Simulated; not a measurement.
## Charge state −1 of N_i (6-fold void) in AlN (F-43m)

Aim: the structure, spin and electronic states of N_i (6-fold void) in AlN (F-43m) with charge −1. The model is a cell of 54 host atoms with 1 N put in.

Main program and level: unnamed code; plane-wave PAW DFT, r2SCAN; relaxation and single points of a defect supercell at fixed charge in a uniform background.

### Step 1. Set-up

The cell holds 55 atoms: 27 Al and 28 N. Cell: a = 9.269 Å, b = 9.269 Å, c = 9.269 Å, α = 60.0°, β = 60.0°, γ = 60.0°. It derives from AlN (space group F-43m). Nearest the centre at fractional (0.875, 0.208, 0.208): N55 at 0.00 Å, N2 at 1.81 Å, Al3 at 1.81 Å, Al7 at 1.81 Å, N44 at 1.81 Å, N40 at 1.81 Å, Al45 at 1.81 Å, N38 at 2.84 Å. The cell carries charge −1.

As a file:

```xyz
55
Lattice="0.0000 6.5542 6.5542 6.5542 0.0000 6.5542 6.5542 6.5542 0.0000" Properties=species:S:1:pos:R:3 pbc="T T T"
Al    0.0000    0.0000    0.0000
N     1.0924    1.0924    1.0924
Al    2.1847    2.1847    0.0000
N     3.2771    3.2771    1.0924
Al    4.3695    4.3695    0.0000
N     5.4618    5.4618    1.0924
Al    2.1847    0.0000    2.1847
N     3.2771    1.0924    3.2771
Al    4.3695    2.1847    2.1847
N     5.4618    3.2771    3.2771
Al    6.5542    4.3695    2.1847
N     7.6466    5.4618    3.2771
Al    4.3695    0.0000    4.3695
N     5.4618    1.0924    5.4618
Al    6.5542    2.1847    4.3695
N     7.6466    3.2771    5.4618
Al    8.7389    4.3695    4.3695
N     9.8313    5.4618    5.4618
Al    0.0000    2.1847    2.1847
N     1.0924    3.2771    3.2771
Al    2.1847    4.3695    2.1847
N     3.2771    5.4618    3.2771
Al    4.3695    6.5542    2.1847
N     5.4618    7.6466    3.2771
Al    2.1847    2.1847    4.3695
N     3.2771    3.2771    5.4618
Al    4.3695    4.3695    4.3695
N     5.4618    5.4618    5.4618
Al    6.5542    6.5542    4.3695
N     7.6466    7.6466    5.4618
Al    4.3695    2.1847    6.5542
N     5.4618    3.2771    7.6466
Al    6.5542    4.3695    6.5542
N     7.6466    5.4618    7.6466
Al    8.7389    6.5542    6.5542
N     9.8313    7.6466    7.6466
Al    0.0000    4.3695    4.3695
N     1.0924    5.4618    5.4618
Al    2.1847    6.5542    4.3695
N     3.2771    7.6466    5.4618
Al    4.3695    8.7389    4.3695
N     5.4618    9.8313    5.4618
Al    2.1847    4.3695    6.5542
N     3.2771    5.4618    7.6466
Al    4.3695    6.5542    6.5542
N     5.4618    7.6466    7.6466
Al    6.5542    8.7389    6.5542
N     7.6466    9.8313    7.6466
Al    4.3695    4.3695    8.7389
N     5.4618    5.4618    9.8313
Al    6.5542    6.5542    8.7389
N     7.6466    7.6466    9.8313
Al    8.7389    8.7389    8.7389
N     9.8313    9.8313    9.8313
N     2.7309    7.1004    7.1004
```

Screening for the image-charge correction: ε∞ = 4.64, ε0 = 8.51, computed on the host (DFPT, PBEsol, on the r2SCAN cell), and a cell off the functional's own equilibrium shifts the ionic part.

The cell's shortest repeat is 9.3 Å.

### Step 2. Geometry, r2SCAN

Random displacements of about 0.05 Å break the site symmetry at the start, so that the relaxation can reach a distorted minimum if there is one. Forces are taken at one point at (¼, ¼, ¼). The cell holds 1 electron more than the neutral one, with a uniform background that keeps it neutral on the whole.

Input file qm1.relax/input.yaml:

```yaml
crystal:
  lattice:
    - [0.0, 6.55418986, 6.55418986]
    - [6.55418986, 0.0, 6.55418986]
    - [6.55418986, 6.55418986, 0.0]
  atoms:
    - { symbol: Al, position: [0.0, 0.0, 0.0] }
    - { symbol: "N", position: [0.08333333, 0.08333333, 0.08333333] }
    - { symbol: Al, position: [0.0, 0.0, 0.33333333] }
    - { symbol: "N", position: [0.08333333, 0.08333333, 0.41666667] }
    - { symbol: Al, position: [0.0, 0.0, 0.66666667] }
    - { symbol: "N", position: [0.08333333, 0.08333333, 0.75] }
    - { symbol: Al, position: [0.0, 0.33333333, 0.0] }
    - { symbol: "N", position: [0.08333333, 0.41666667, 0.08333333] }
    - { symbol: Al, position: [0.0, 0.33333333, 0.33333333] }
    - { symbol: "N", position: [0.08333333, 0.41666667, 0.41666667] }
    - { symbol: Al, position: [0.0, 0.33333333, 0.66666667] }
    - { symbol: "N", position: [0.08333333, 0.41666667, 0.75] }
    - { symbol: Al, position: [0.0, 0.66666667, 0.0] }
    - { symbol: "N", position: [0.08333333, 0.75, 0.08333333] }
    - { symbol: Al, position: [0.0, 0.66666667, 0.33333333] }
    - { symbol: "N", position: [0.08333333, 0.75, 0.41666667] }
    - { symbol: Al, position: [0.0, 0.66666667, 0.66666667] }
    - { symbol: "N", position: [0.08333333, 0.75, 0.75] }
    - { symbol: Al, position: [0.33333333, 0.0, 0.0] }
    - { symbol: "N", position: [0.41666667, 0.08333333, 0.08333333] }
    - { symbol: Al, position: [0.33333333, 0.0, 0.33333333] }
    - { symbol: "N", position: [0.41666667, 0.08333333, 0.41666667] }
    - { symbol: Al, position: [0.33333333, 0.0, 0.66666667] }
    - { symbol: "N", position: [0.41666667, 0.08333333, 0.75] }
    - { symbol: Al, position: [0.33333333, 0.33333333, 0.0] }
    - { symbol: "N", position: [0.41666667, 0.41666667, 0.08333333] }
    - { symbol: Al, position: [0.33333333, 0.33333333, 0.33333333] }
    - { symbol: "N", position: [0.41666667, 0.41666667, 0.41666667] }
    - { symbol: Al, position: [0.33333333, 0.33333333, 0.66666667] }
    - { symbol: "N", position: [0.41666667, 0.41666667, 0.75] }
    - { symbol: Al, position: [0.33333333, 0.66666667, 0.0] }
    - { symbol: "N", position: [0.41666667, 0.75, 0.08333333] }
    - { symbol: Al, position: [0.33333333, 0.66666667, 0.33333333] }
    - { symbol: "N", position: [0.41666667, 0.75, 0.41666667] }
    - { symbol: Al, position: [0.33333333, 0.66666667, 0.66666667] }
    - { symbol: "N", position: [0.41666667, 0.75, 0.75] }
    - { symbol: Al, position: [0.66666667, 0.0, 0.0] }
    - { symbol: "N", position: [0.75, 0.08333333, 0.08333333] }
    - { symbol: Al, position: [0.66666667, 0.0, 0.33333333] }
    - { symbol: "N", position: [0.75, 0.08333333, 0.41666667] }
    - { symbol: Al, position: [0.66666667, 0.0, 0.66666667] }
    - { symbol: "N", position: [0.75, 0.08333333, 0.75] }
    - { symbol: Al, position: [0.66666667, 0.33333333, 0.0] }
    - { symbol: "N", position: [0.75, 0.41666667, 0.08333333] }
    - { symbol: Al, position: [0.66666667, 0.33333333, 0.33333333] }
    - { symbol: "N", position: [0.75, 0.41666667, 0.41666667] }
    - { symbol: Al, position: [0.66666667, 0.33333333, 0.66666667] }
    - { symbol: "N", position: [0.75, 0.41666667, 0.75] }
    - { symbol: Al, position: [0.66666667, 0.66666667, 0.0] }
    - { symbol: "N", position: [0.75, 0.75, 0.08333333] }
    - { symbol: Al, position: [0.66666667, 0.66666667, 0.33333333] }
    - { symbol: "N", position: [0.75, 0.75, 0.41666667] }
    - { symbol: Al, position: [0.66666667, 0.66666667, 0.66666667] }
    - { symbol: "N", position: [0.75, 0.75, 0.75] }
    - { symbol: "N", position: [0.875, 0.208333, 0.208333] }
  host:
    repeats: [3, 3, 3]
    atoms:
      - { symbol: Al, position: [0.0, 0.0, 0.0] }
      - { symbol: "N", position: [0.25, 0.25, 0.25] }
total_charge: -1
basis:
  ecutwfc: 500
  xc_grid: 2
hamiltonian:
  xc: r2scan
  pseudopotentials: { kind: paw, paw: { folder: soft_1 } }
kpoints:
  mp_grid: { grid: [1, 1, 1], shift: [0.25, 0.25, 0.25] }
scf:
  occupations: { method: fixed }
  max_iter: 100
output:
  forces: true
  charged_corrections:
    epsilon: 4.64
    static_epsilon: 8.51
    defect_position: [0.875, 0.208333, 0.208333]
relax:
  f_tol: 0.02
  max_steps: 80
  random_displacement: { amplitude: 0.05, seed: 8678 }
checkpoint:
  write: "../qm1.relax.run"
  compress: false
  write_wavefunctions: true
  write_every: 100000
```

Launch:

```
$ dft run input.yaml --threads 4 --pin off --max-ram 7536MiB --backend cpu --events-out ev --progress --plain --runs-dir out
```

Numbers of over 12 decimals in the logs are rounded to 6 here.

The log of the run:

```text
[... repeated set-up lines and file paths are left out, and long positions are rounded to six places ...]
Engine: dft, x86_64-unknown-linux-gnu
Pseudopotentials: kind: paw
Pseudopotential: Al, paw, valence charge 3, recommended cutoff 500 eV (meta_gga), soft_1/Al.paw
Pseudopotential: N, paw, valence charge 5, recommended cutoff 500 eV (meta_gga), soft_1/N.paw
Functional definition: r2SCAN
  parameter k0 = 0.174
  parameter k1 = 0.065
  parameter a1 = 4.9479
  exchange = r2scan_x(k0 = k0, k1 = k1, a1 = a1)
  correlation = r2scan_c
Crystal: 55 atoms, lattice volume = 563.102 Å³
Basis set: ecut = 500 eV, 14331 PW (Γ), exchange–correlation on 144×144×144 points (8 copies of the dense FFT grid, shifted against one another)
Bands: 166, of which v1, the nominal top of the filled ones, is band 111 counted from 1 (110 counted from 0)
Symmetry: 1 space group operations
k-points: 1
Non-local potential: Al, projectors of the file, l = 0: 2, l = 1: 2, l = 2: 1
Non-local potential: N, projectors of the file, l = 0: 2, l = 1: 2, l = 2: 1
PAW form: soft (Blöchl's): semilocal exchange-correlation on the pseudo side does not see the compensation charge
PAW frozen core: Al, regenerated for the run's functional (the file was generated under x = pbe(κ = 0.804, μ = 0.219515), c = pbe(β = 0.066725))
PAW frozen core: N, regenerated for the run's functional (the file was generated under x = pbe(κ = 0.804, μ = 0.219515), c = pbe(β = 0.066725))
PAW one-centre angular grid: Al, 302 points (default); XC on 160 Gauss nodes
PAW one-centre angular grid: N, 302 points (default); XC on 160 Gauss nodes
Initial density: superposition of atomic densities (chi_scale 0.1, normalization cell, long waves kept (reshape's long-wave potential 0.16 eV rms))
Initial wavefunctions: pseudopotential atomic-orbital guess
Functional: x = r2scan, c = r2scan; τ floored in thin density (d = 2e-4 eV/Å³)
SCF iter   1: F=—  HF=-25453.202519 eV  |F-HF|=—  |Δ(HF+E_count)|=         —  Δρ=1.34e-1  dr2=1.22e2  dr2_τ=1.49e1  ethr=3.10e-3  ⟨swp⟩=5.0  Hψ=539  notcnv=0  defer=53
preconditioner: auto → Resta (q_TF=auto, 2.336 Å⁻¹)  ε∞=3.3  [insulator: Δε(μ)=0.476 eV  Ē_g=15.241 eV  n_scr=112 (ndim 8)  ℏωp=23.3 eV  f_vac=0.000  ε∞_Penn≈3.3]
SCF iter   2: F=—  HF=-25424.722403 eV  |F-HF|=—  |Δ(HF+E_count)|=    2.85e1  Δρ=4.77e-2  dr2=9.05e0  dr2_τ=2.70e0  ethr=3.10e-3  ⟨swp⟩=4.0  Hψ=366  notcnv=0  defer=50
SCF iter   3: F=—  HF=-25427.098956 eV  |F-HF|=—  |Δ(HF+E_count)|=    2.38e0  Δρ=2.56e-2  dr2=2.64e0  dr2_τ=1.90e-1  ethr=3.10e-3  ⟨swp⟩=3.0  Hψ=167  notcnv=0  defer=51
SCF iter   4: F=—  HF=-25427.698556 eV  |F-HF|=—  |Δ(HF+E_count)|=   6.00e-1  Δρ=3.17e-2  dr2=5.71e0  dr2_τ=4.31e-1  ethr=1.19e-3  ⟨swp⟩=3.0  Hψ=291  notcnv=0  defer=50
SCF iter   5: F=—  HF=-25427.299553 eV  |F-HF|=—  |Δ(HF+E_count)|=   3.99e-1  Δρ=6.60e-3  dr2=1.83e-1  dr2_τ=1.93e-2  ethr=1.19e-3  ⟨swp⟩=2.0  Hψ=288  notcnv=0  defer=52
SCF iter   6: F=—  HF=-25427.288479 eV  |F-HF|=—  |Δ(HF+E_count)|=   1.11e-2  Δρ=4.50e-3  dr2=7.59e-2  dr2_τ=2.84e-3  ethr=8.23e-5  ⟨swp⟩=2.0  Hψ=176  notcnv=0  defer=53
SCF iter   7: F=—  HF=-25427.284400 eV  |F-HF|=—  |Δ(HF+E_count)|=   4.08e-3  Δρ=3.33e-3  dr2=4.23e-2  dr2_τ=2.06e-3  ethr=3.42e-5  ⟨swp⟩=2.0  Hψ=119  notcnv=0  defer=53
SCF iter   8: F=—  HF=-25427.280679 eV  |F-HF|=—  |Δ(HF+E_count)|=   3.72e-3  Δρ=1.72e-3  dr2=1.16e-2  dr2_τ=6.76e-4  ethr=1.91e-5  ⟨swp⟩=2.0  Hψ=229  notcnv=0  defer=53
SCF iter   9: F=—  HF=-25427.279671 eV  |F-HF|=—  |Δ(HF+E_count)|=   1.01e-3  Δρ=5.98e-4  dr2=1.24e-3  dr2_τ=3.60e-5  ethr=5.23e-6  ⟨swp⟩=2.0  Hψ=202  notcnv=0  defer=53
SCF iter  10: F=—  HF=-25427.279394 eV  |F-HF|=—  |Δ(HF+E_count)|=   2.78e-4  Δρ=1.65e-4  dr2=1.07e-4  dr2_τ=8.48e-6  ethr=5.59e-7  ⟨swp⟩=2.0  Hψ=228  notcnv=0  defer=52
SCF iter  11: F=-25427.279390 eV  HF=-25427.279392 eV  |F-HF|=2.21e-6  |Δ(HF+E_count)|=   1.99e-6  Δρ=2.95e-5  dr2=5.16e-6  dr2_τ=6.97e-7  ethr=4.50e-9  ⟨swp⟩=3.0  Hψ=482  notcnv=0
SCF 1 converged in 11 iterations: F = -25427.279390 eV  dr2 = 5.16e-6
  greatest PAW one-centre occupation: 0.879 electrons in one spin orbital (limit 2), on the N atom at site 54 (counted from 0), in its partial waves of l = 0
relax step   1: F+E_penalty+E_count = -25427.27938973 eV  Δ(F+E_penalty+E_count) = +0.000e0 eV  max|allowed force component| = 8.990e0 eV/Å  Δτ_max = 0.0000 Å  (11 SCF iters, dr2 threshold 1.00e-5 eV, accepted)
[... the SCF cycles and remarks between the steps are left out from here to the last step ...]
relax step   2: F+E_penalty+E_count = -25431.85949090 eV  Δ(F+E_penalty+E_count) = -4.580e0 eV  max|allowed force component| = 5.382e0 eV/Å  Δτ_max = 0.1905 Å  (6 SCF iters, dr2 threshold 1.00e-4 eV, accepted)
relax step   3: F+E_penalty+E_count = -25434.22062027 eV  Δ(F+E_penalty+E_count) = -2.361e0 eV  max|allowed force component| = 2.432e0 eV/Å  Δτ_max = 0.1949 Å  (6 SCF iters, dr2 threshold 1.00e-4 eV, accepted)
relax step   4: F+E_penalty+E_count = -25434.66777749 eV  Δ(F+E_penalty+E_count) = -4.472e-1 eV  max|allowed force component| = 1.061e0 eV/Å  Δτ_max = 0.1159 Å  (5 SCF iters, dr2 threshold 1.00e-4 eV, accepted)
relax step   5: F+E_penalty+E_count = -25434.91639261 eV  Δ(F+E_penalty+E_count) = -2.486e-1 eV  max|allowed force component| = 6.963e-1 eV/Å  Δτ_max = 0.0987 Å  (5 SCF iters, dr2 threshold 1.00e-4 eV, accepted)
relax step   6: F+E_penalty+E_count = -25435.22424508 eV  Δ(F+E_penalty+E_count) = -3.079e-1 eV  max|allowed force component| = 6.764e-1 eV/Å  Δτ_max = 0.2000 Å  (6 SCF iters, dr2 threshold 9.23e-5 eV, accepted)
relax step   7: F+E_penalty+E_count = -25435.36394300 eV  Δ(F+E_penalty+E_count) = -1.397e-1 eV  max|allowed force component| = 2.662e-1 eV/Å  Δτ_max = 0.1349 Å  (6 SCF iters, dr2 threshold 1.00e-4 eV, accepted)
relax step   8: F+E_penalty+E_count = -25435.37157429 eV  Δ(F+E_penalty+E_count) = -7.631e-3 eV  max|allowed force component| = 2.152e-1 eV/Å  Δτ_max = 0.0196 Å  (5 SCF iters, dr2 threshold 1.10e-5 eV, accepted)
relax step   9: F+E_penalty+E_count = -25435.37214566 eV  Δ(F+E_penalty+E_count) = -5.714e-4 eV  max|allowed force component| = 1.810e-1 eV/Å  Δτ_max = 0.0642 Å  (5 SCF iters, dr2 threshold 7.17e-6 eV, accepted)
relax step  10: F+E_penalty+E_count = -25435.36634177 eV  Δ(F+E_penalty+E_count) = +5.804e-3 eV  max|allowed force component| = 3.466e-1 eV/Å  Δτ_max = 0.0421 Å  (5 SCF iters, dr2 threshold 2.14e-5 eV, rejected (line search))
relax step  11: F+E_penalty+E_count = -25435.37805601 eV  Δ(F+E_penalty+E_count) = -5.910e-3 eV  max|allowed force component| = 4.251e-2 eV/Å  Δτ_max = 0.0211 Å  (7 SCF iters, accepted)
SCF iter   1: F=—  HF=-25435.379318 eV  |F-HF|=—  |Δ(HF+E_count)|=         —  Δρ=8.09e-4  dr2=1.97e-3  dr2_τ=5.69e-3  ethr=7.92e-6  ⟨swp⟩=5.0  Hψ=332  notcnv=0  defer=53
SCF iter   2: F=—  HF=-25435.379260 eV  |F-HF|=—  |Δ(HF+E_count)|=   5.79e-5  Δρ=4.30e-4  dr2=5.75e-4  dr2_τ=2.00e-5  ethr=8.89e-7  ⟨swp⟩=2.0  Hψ=285  notcnv=0  defer=53
SCF iter   3: F=—  HF=-25435.379198 eV  |F-HF|=—  |Δ(HF+E_count)|=   6.21e-5  Δρ=1.05e-4  dr2=5.28e-5  dr2_τ=1.21e-5  ethr=2.59e-7  ⟨swp⟩=2.0  Hψ=226  notcnv=0  defer=51
SCF iter   4: F=—  HF=-25435.378937 eV  |F-HF|=—  |Δ(HF+E_count)|=   2.61e-4  Δρ=3.07e-5  dr2=2.87e-6  dr2_τ=2.62e-7  ethr=2.38e-8  ⟨swp⟩=2.0  Hψ=226  notcnv=0  defer=51
SCF iter   5: F=—  HF=-25435.378939 eV  |F-HF|=—  |Δ(HF+E_count)|=   1.62e-6  Δρ=6.99e-6  dr2=2.72e-7  dr2_τ=3.90e-8  ethr=1.29e-9  ⟨swp⟩=2.0  Hψ=226  notcnv=0  defer=51
SCF iter   6: F=-25435.378939 eV  HF=-25435.378939 eV  |F-HF|=1.36e-8  |Δ(HF+E_count)|=   1.72e-8  Δρ=2.24e-6  dr2=2.64e-8  dr2_τ=4.33e-9  ethr=4.50e-11  ⟨swp⟩=4.0  Hψ=503  notcnv=0
SCF 12 converged in 6 iterations: F = -25435.378939 eV  dr2 = 2.64e-8
relax step  12: F+E_penalty+E_count = -25435.37893851 eV  Δ(F+E_penalty+E_count) = -8.825e-4 eV  max|allowed force component| = 1.642e-2 eV/Å  Δτ_max = 0.0100 Å  (6 SCF iters, accepted)
NSCF: frozen V_eff on 1 k-points
the band table was solved once a step of the walk had ended and its energy, with any forces and stress, was formed, with the checks that follow a solve (976 applications of the Hamiltonian). They found nothing against the state; [...]
iter 1 solved again at ethr=1.19e-11 eV; its pass at ethr=3.10e-3 eV (dr2=2.65e-8 eV) is discarded
SCF iter   1: F=—  HF=-25435.378939 eV  |F-HF|=—  |Δ(HF+E_count)|=         —  Δρ=2.24e-6  dr2=2.64e-8  dr2_τ=4.32e-9  ethr=1.19e-11  ⟨swp⟩=1.0  Hψ=461  notcnv=0
SCF iter   2: F=-25435.378939 eV  HF=-25435.378939 eV  |F-HF|=8.29e-10  |Δ(HF+E_count)|=   3.08e-9  Δρ=8.06e-7  dr2=3.17e-9  dr2_τ=5.40e-10  ethr=1.19e-11  ⟨swp⟩=3.0  Hψ=392  notcnv=0
SCF 13 converged in 2 iterations: F = -25435.378939 eV  dr2 = 3.17e-9
NSCF: frozen V_eff on 1 k-points
the band table was solved once a step of the walk had ended and its energy, with any forces and stress, was formed, with the checks that follow a solve (642 applications of the Hamiltonian). They found nothing against the state; [...]
SCF converged after 2 iterations
Free energy (F): -25435.378939 eV
Harris-Foulkes:  -25435.378939 eV  (|F-HF|=8.29e-10)
Internal energy: -25435.378939 eV  (E = F + TS)
E sigma→0 (E₀):  -25435.378939 eV
Fermi energy:    8.908065 eV
--- Per-component energies (eV) ---
  E_band       = 353.615240
  E_kinetic    = 4429.343509
  E_local      = -5946.896436  (includes V_loc(G=0)·N_el)
  E_nonlocal   = 1215.894440
  E_hartree    = 2227.393244
  E_xc         = -2672.800709
  E_vxc        = -3285.517392  (∫ρ·V_xc dr)
  E_paw        = -16468.096218  (= ΣΔE_a)
  E_vpaw       = -689.508552  (= ΣTr[D̂ρ^β])
  E_aug_tail   = 0.000051  (compensation charges beyond the density's cutoff)
  E_vtau       = 175.512931  (kinetic-family band-sum trace: ∫τ·v_τ [+ j·A + Jᵃ·Aᵃ] dr)
  E_ewald      = -8217.766087
  E_core_change = -2.450733  (= ΣΔE_core)
  E_smearing   = -0.000000  (= −TS)
  E_closure    = 0.000000  (closes the sum)
  E_deformation_potential = -17.392568  (in the stress; not in F)
  Σ components = -25435.378939   (vs F -25435.378939, Δ=0.00e0)
--- Forces (eV/Å), atoms counted from 1 ---
  atom   1  Al     0.00383465    -0.00547766    -0.00205082
  atom   2  N     -0.00994325    -0.00660646    -0.00900050
  atom   3  Al     0.00591815    -0.00023801     0.00620642
  [... 3 atoms left out ...]
  atom   7  Al     0.00481836    -0.00043222    -0.00477922
  [... 30 atoms left out ...]
  atom  38  N      0.00234255    -0.00168665     0.00135948
  atom  39  Al     0.00245157    -0.00323597     0.00009636
  atom  40  N      0.00138449     0.00641337     0.00883027
  [... 3 atoms left out ...]
  atom  44  N     -0.00012029     0.00776856     0.00452390
  atom  45  Al    -0.00247653     0.00738426     0.00125399
  [... 9 atoms left out ...]
  atom  55  N      0.00901203    -0.00640381    -0.00937258
  max |Σ_I F_I| component: 1.72e-2 eV/Å
--- Charged-cell corrections in eV (Makov–Payne, q = -1.000 e, ε = 8.510) ---
  F (periodic)     = -25435.378939  (uncorrected; the corrections below are reported, never added to it)
  E_corr1          = +0.295917  (monopole, q²α_M/2εL)
  F Makov-Payne    = -25435.083022  (F + E_corr1; no measured alignment; for a localised charge, not one spread in a band: unchecked)
  no potential alignment in this run, which stands beside a crystal: run the host's input off dft write-host-input, and read the two finished runs by dft place-levels (neither reads a slab, a wire or a sheet, whose cell leaves a vacuum)
--- Band table (eV) ---
  k-point 0: bands = ["-10.3174", "-8.7236", "-8.0621", "-7.7282", [... 158 left out ...] "18.5342", "18.7046", "18.9206", "18.9734"]
--- Relaxed structure (12 steps of the walk, 11 accepted, 0 SCFs on fresh bases) ---
  F+E_penalty+E_count = -25435.37893851 eV   max|allowed force component| = 1.642e-2 eV/Å
  atoms:
    - { symbol: Al, position: [-0.006749, 0.001748, 0.007820] }
    - { symbol: N, position: [0.088199, 0.047527, 0.109733] }
    - { symbol: Al, position: [-0.008719, -0.010937, 0.357368] }
    [... 3 atoms left out ...]
    - { symbol: Al, position: [-0.023389, 0.387458, -0.011496] }
    [... 30 atoms left out ...]
    - { symbol: N, position: [0.744522, 0.090730, 0.087728] }
    - { symbol: Al, position: [0.663065, -0.005908, 0.339767] }
    - { symbol: N, position: [0.737270, 0.066842, 0.435874] }
    [... 3 atoms left out ...]
    - { symbol: N, position: [0.727378, 0.446721, 0.067756] }
    - { symbol: Al, position: [0.691927, 0.315081, 0.314573] }
    [... 9 atoms left out ...]
    - { symbol: N, position: [0.972295, 0.202690, 0.178990] }
```

It took 2 min on 4 threads of Intel Xeon Platinum 8259CL at 2.50GHz (Skylake/Cascade Lake), shared host; peak memory 1.2 GiB.

Step by step:

| step | energy less that of the first step (eV) | largest force component (eV/Å) |
| --- | --- | --- |
| 1 | 0.0000 | 8.9902 |
| 2 | -4.5801 | 5.3819 |
| 3 | -6.9412 | 2.4318 |
| 4 | -7.3884 | 1.0613 |
| 5 | -7.6370 | 0.6963 |
| 6 | -7.9449 | 0.6764 |
| 7 | -8.0846 | 0.2662 |
| 8 | -8.0922 | 0.2152 |
| 9 | -8.0928 | 0.1810 |
| 10 | -8.0870 | 0.3466 |
| 11 | -8.0987 | 0.0425 |
| 12 | -8.0995 | 0.0164 |

Relaxation step 10 was tried and not accepted.

The atoms that moved most (Å, from the sites as typed, ahead of the random displacement, the mean shift of all atoms taken out):

| atom | dx | dy | dz | length |
| --- | --- | --- | --- | --- |
| N55 | -0.234 | 0.448 | 0.600 | 0.785 |
| Al7 | 0.275 | -0.226 | 0.201 | 0.408 |
| N2 | -0.067 | 0.207 | -0.203 | 0.298 |
| Al9 | -0.259 | -0.082 | -0.078 | 0.283 |
| N44 | 0.090 | -0.248 | 0.048 | 0.268 |
| Al45 | -0.247 | 0.045 | 0.045 | 0.256 |
| N8 | 0.074 | -0.067 | 0.231 | 0.251 |
| N40 | 0.013 | 0.045 | -0.192 | 0.198 |

The largest force component ends at 0.0164 eV/Å, within the tolerance of 0.02 eV/Å. The energy fell by 8.10 eV, counted from the randomly displaced start.

Neighbours of N55 at the end:

| atom | distance (Å) |
| --- | --- |
| N2 | 1.524 |
| Al7 | 1.740 |
| Al3 | 1.831 |
| Al45 | 2.180 |
| Al9 | 2.181 |
| N44 | 2.491 |
| N8 | 2.511 |
| N40 | 2.561 |
| N4 | 2.578 |

Among the atoms that came to bonding distance: N2–N55 1.52 Å (from 1.81).

[end of part 1 of 2]

[Logs are printed without paths, hosts, clocks, repeated set-up lines and the standing remarks that a program may print on its own settings, such as how far it seeks lower states.]

[Hosts, paths, dates, database ids (printed as entryN), source tags and the programs' standing remarks are cut or masked in the printed files.]

[A defect's name tells the site on which it was built; relaxed atoms can leave that site.]

[For some hosts the program warned that the k-mesh of the response run may be too coarse for force constants and the static dielectric constant; such warnings are not shown here.]
